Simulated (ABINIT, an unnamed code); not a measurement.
# Quasiparticle gap of PbO (Massicot) in ABINIT, part 3 of 3

Aim: the G0W0 gap of PbO (Massicot) on LDA, step by step.

ABINIT 10.8.3; LDA and many-body steps on it, plane waves. Known limits of the many-body steps: not at the basis limit; no spin-orbit coupling; coarse k mesh.

So far. Step 4 (Empty states on the mesh, 2×2×4 mesh, 445 bands): On this mesh the gap is 2.361 eV. Step 5 (Screening, 2×2×4 mesh, 405 bands, screening to 176.9 eV): Local fields lower ε∞ by 12 %. On a Γ-centred mesh this coarse the value itself is usually too large, while a short band sum pulls it down.

### Step 6. Self-energy, 2×2×4 mesh, 405 bands, screening to 176.9 eV

The self-energy is evaluated for the states that the input lists, and the levels follow from it, in one-shot runs by the linearised quasiparticle equation.

This step: G0W0 on LDA, plane waves, norm-conserving pseudopotentials.

run.abi

```
acell 3*1.0 Angstrom
rprim 
  5.893100000000 0.000000000000 0.000000000000
  0.000000000000 5.490400000000 0.000000000000
  0.000000000000 0.000000000000 4.752800000000
ntypat 2
znucl 82 8
natom 8
typat 1 1 1 1 2 2 2 2
xred 
  0.229700000000 0.988400000000 0.250000000000
  0.770300000000 0.011600000000 0.750000000000
  0.229700000000 0.511600000000 0.750000000000
  0.770300000000 0.488400000000 0.250000000000
  0.865300000000 0.091700000000 0.250000000000
  0.134700000000 0.908300000000 0.750000000000
  0.865300000000 0.408300000000 0.750000000000
  0.134700000000 0.591700000000 0.250000000000
pp_dirpath "pseudos"
pseudos "Pb.upf, O.upf"
ecut 42
ngkpt 2 2 4
nshiftk 1
shiftk 0 0 0
kptopt 1
chksymbreak 0
istwfk *1
occopt 1
irdwfk 1
optdriver 4
nband 405
gwcalctyp 0
ecutsigx 42
symsigma 1
nkptgw 3
kptgw 
  0.5000000000 0.0000000000 0.0000000000
  0.5000000000 0.5000000000 0.2500000000
  0.0000000000 0.0000000000 0.0000000000
bdgw 
  55 58
  55 58
  55 58
ecuteps 6.5
irdscr 1
ppmodel 1
indata_prefix "in"
outdata_prefix "out"
tmpdata_prefix "tmp"
```

On the command line:

```sh
$ OMP_NUM_THREADS=1 mpirun -n 16 abinit run.abi > log
```

Numbers of over 12 decimals in the logs are rounded to 6 here.

What it wrote:

```text
.Version 10.8.3 of ABINIT. v10.8.2 released Aug 2026.

 Symmetries : space group Pb c m (# 57); Bravais oP (primitive ortho.)
[... echo of the input left out ...]
== DATASET  1 ==================================================================
-   mpi_nproc: 16, omp_nthreads: 1 (-1 if OMP is not activated)

--- !DatasetInfo
iteration_state: {dtset: 1, }
dimensions: {natom: 8, nkpt: 12, mband: 405, nsppol: 1, nspinor: 1, nspden: 1, mpw: 13562, }
cutoff_energies: {ecut:  42.0, pawecutdg:  -1.0, }
electrons: {nelect:   1.12000000E+02, charge:   0.00000000E+00, occopt:   1.00000000E+00, tsmear:   1.00000000E-02, }

 SIGMA: Calculation of the GW corrections

 Based on a program developped by R.W. Godby, V. Olevano, G. Onida, and L. Reining.
 Incorporated in ABINIT by V. Olevano, G.-M. Rignanese, and M. Torrent.
.Using double precision arithmetic ; gwpc =  8

[... cell and pseudopotentials left out ...]
--------------------------------------------------------------------------------

 ==== K-mesh for the wavefunctions ====
 Number of points in the irreducible wedge :    12
[... list of points left out ...]
 Together with  8 symmetry operations and time-reversal symmetry
 yields    16 points in the full Brillouin Zone.

 ==== Q-mesh for screening function ====
 Number of points in the irreducible wedge :    12
[... list of points left out ...]
 Together with  8 symmetry operations and time-reversal symmetry
 yields    16 points in the full Brillouin Zone.

 vcoul_init : cutoff-mode = AUXILIARY_FUNCTION
 q-points for optical limit:   1
     1)      0.000010    0.000020    0.000030
 setmesh: FFT mesh size selected  =    72x   64x   54
          total number of points  =       248832

 Number of electrons calculated from density =  112.0000; Expected =  112.0000
 average of density, n =  0.107926
 r_s =    1.3030
 omega_plasma =   31.6897 [eV]

 === KS Band Gaps ===
  >>>> For spin  1
   Minimum direct gap =   2.7454 [eV], located at k-point      :   0.5000  0.0000  0.0000
   Fundamental gap    =   2.3606 [eV], Top of valence bands at :   0.5000  0.0000  0.0000
                                       Bottom of conduction at :   0.5000  0.5000  0.2500
 SIGMA fundamental parameters:
 PLASMON POLE MODEL  1
 number of plane-waves for SigmaX                13465
 number of plane-waves for SigmaC and W            821
 number of plane-waves for wavefunctions         13465
 number of bands                                   405
 number of independent spin polarizations            1
 number of spinorial components                      1
 number of k-points in IBZ                          12
 number of q-points in IBZ                          12
 number of symmetry operations                       8
 number of k-points in BZ                           16
 number of q-points in BZ                           16
 number of frequencies for dSigma/dE                 9
 frequency step for dSigma/dE [eV]                0.25
 number of omega for Sigma on real axis              0
 max omega for Sigma on real axis  [eV]           0.00
 zcut for avoiding poles [eV]                     0.10

 EPSILON^-1 parameters (SCR file):
 dimension of the eps^-1 matrix on file            821
 dimension of the eps^-1 matrix used               821
 number of plane-waves for wavefunctions         13465
 number of bands                                   405
 number of q-points in IBZ                          12
 number of frequencies                               2
 number of real frequencies                          1
 number of imag frequencies                          1

 matrix elements of self-energy operator (all in [eV])

 Perturbative Calculation

--- !SelfEnergy_ee
iteration_state: {dtset: 1, }
kpoint     : [   0.500,    0.000,    0.000, ]
spin       : 1
KS_gap     :    2.745
QP_gap     :    3.606
Delta_QP_KS:    0.861
data: !SigmaeeData |
     Band     E0 <VxcDFT>   SigX SigC(E0)      Z dSigC/dE  Sig(E)    E-E0       E
       55   5.874 -17.197 -20.923   3.454   0.780  -0.283 -17.409  -0.212   5.662
       56   6.356 -18.299 -21.997   3.522   0.777  -0.287 -18.436  -0.137   6.219
       57   9.102 -12.261  -8.070  -3.322   0.833  -0.201 -11.537   0.724   9.826
       58   9.523 -12.804  -8.994  -2.998   0.821  -0.219 -12.137   0.667  10.190

--- !SelfEnergy_ee
iteration_state: {dtset: 1, }
kpoint     : [   0.500,    0.500,    0.250, ]
spin       : 1
KS_gap     :    2.787
QP_gap     :    3.497
Delta_QP_KS:    0.709
data: !SigmaeeData |
     Band     E0 <VxcDFT>   SigX SigC(E0)      Z dSigC/dE  Sig(E)    E-E0       E
       55   5.929 -17.874 -21.146   3.109   0.783  -0.277 -18.002  -0.128   5.801
       56   5.929 -17.874 -21.146   3.109   0.783  -0.277 -18.002  -0.128   5.801
       57   8.717 -12.021  -8.382  -2.938   0.830  -0.204 -11.439   0.581   9.298
       58   8.717 -12.021  -8.382  -2.938   0.830  -0.204 -11.439   0.581   9.298

--- !SelfEnergy_ee
iteration_state: {dtset: 1, }
kpoint     : [   0.000,    0.000,    0.000, ]
spin       : 1
KS_gap     :    3.357
QP_gap     :    4.161
Delta_QP_KS:    0.804
data: !SigmaeeData |
     Band     E0 <VxcDFT>   SigX SigC(E0)      Z dSigC/dE  Sig(E)    E-E0       E
       55   5.992 -17.612 -21.331   3.470   0.779  -0.284 -17.806  -0.194   5.797
       56   6.345 -18.120 -21.424   3.154   0.782  -0.279 -18.237  -0.118   6.228
       57   9.702 -12.954  -8.999  -3.117   0.820  -0.220 -12.267   0.687  10.389
       58  10.229 -14.759 -10.804  -2.937   0.812  -0.232 -13.932   0.826  11.056

== END DATASET(S) ==============================================================
================================================================================

 -outvars: echo values of variables after computation  --------
           etotal      0.0000000000E+00
            nband         405
             nkpt          12
          spgroup          57
 [... the other variables as echoed above ...]

 Calculation completed.
```

This step gave:

```
G0W0 gap on the points computed              : 3.070 eV
starting gap on the mesh                     : 2.361 eV
k of the valence top                         : 0, 0, 0
k of the conduction bottom                   : 0.5, 0.5, 0.25
Z at the valence top                         : 0.782
Z at the conduction bottom                   : 0.83
least direct G0W0 gap on the computed points : 3.497 eV
```

The gap on the mesh goes from 2.36 eV to 3.07 eV, a correction of +0.71 eV.

Limits: finite bands, cutoff and mesh; no spin-orbit coupling; coarse k mesh. v1 is the top filled band, c1 the lowest empty one. The levels before and after the correction (eV, zero at the valence-band top of each column):

```csv
,conduction bottom,valence top
Kohn-Sham,2.36,0.00
G0W0,3.07,0.00
```

```csv
,level,energy (eV)
Kohn-Sham,(0.5 0.5 0.25) v2-v1,-0.427
Kohn-Sham,(0.5 0.5 0.25) c1-c2,2.361
Kohn-Sham,Γ v2,-0.365
Kohn-Sham,Γ v1,-0.011
Kohn-Sham,Γ c1,3.346
Kohn-Sham,Γ c2,3.873
G0W0,(0.5 0.5 0.25) v2-v1,-0.427
G0W0,(0.5 0.5 0.25) c1-c2,3.070
G0W0,Γ v2,-0.431
G0W0,Γ v1,0.000
G0W0,Γ c1,4.161
G0W0,Γ c2,4.828
```

### Step 8. Results

```yaml
lda_gap: 2.08 eV, indirect
g0w0_gap_on_the_mesh: 3.07 eV
g0w0_gap_over_the_zone_rigid_shift: 2.79 eV
gw_settings: 2×2×4 mesh, 405 bands, screening to 176.9 eV, Godby-Needs plasmon pole
known_limits: not at the basis limit; no spin-orbit coupling; coarse k mesh
```

What this shows: G0W0 moves the gap on the mesh from 2.36 eV to 3.07 eV (+0.71 eV), with Z of 0.78 and 0.83 at the edges. The mesh misses the band edges by 0.28 eV in all; a rigid shift gives 2.79 eV for the zone. Local fields lower the RPA ε∞ on this mesh from 7.56 to 6.66; a Γ-centred mesh this coarse tends to raise both, most where the direct gap is narrow, while a short band sum lowers them. Only 3 of the mesh's irreducible points were corrected, so a valley elsewhere could overtake. The dearest step here is «screening». Against experiment, by G0W0@LDA: the gap of 2.79 eV lies +0.29 eV from the measured 2.5 eV (kind not stated, quoted 2017). The calculation has static nuclei and no excitons; a measured gap holds zero-point and thermal motion, which mostly lowers it. With atoms this heavy the missing spin-orbit coupling can matter too. Bands and cutoff are finite, so the gap is not at the basis limit. The miss can reach some tenths of an eV and take either sign; the mesh is an error of its own. In the G0W0 run levels were corrected at 3 k points alone, so a gap called «on the mesh» is the least over those, and an edge elsewhere would be missed. A denser mesh or path gives a starting gap of 2.08 eV: the GW mesh misses a band edge, so its gaps are not the fundamental one. The 2×2×4 mesh is coarse for this cell, which bears on the long-range parts of exchange and screening. Where an edge is built on 6p states of lead, bismuth or thallium, scalar-relativistic gaps usually stand too wide, by a few tenths to over one eV.

[Paths, hosts, dates, memory and timing lines, banners, echoed tables and standing remarks are left out of the program output.]

[Logs are printed without paths, hosts, clocks, repeated set-up lines and the standing remarks that a program may print on its own settings, such as how far it seeks lower states.]

[Runs of the session that timed out or met a known fault of the program may be left out.]

[Hosts, paths, dates, database ids (printed as entryN), source tags and the programs' standing remarks are cut or masked in the printed files.]

[G0W0 gaps are taken among the corrected bands and points alone; a level outside them can change the order at an edge.]

[Where the unnamed code stands beside ABINIT at settings called matched, ABINIT's density can come from a denser mesh and the files from another edition; pairs whose starting gaps differed by over 0.03 eV were left out, so agreement reads better than it is.]
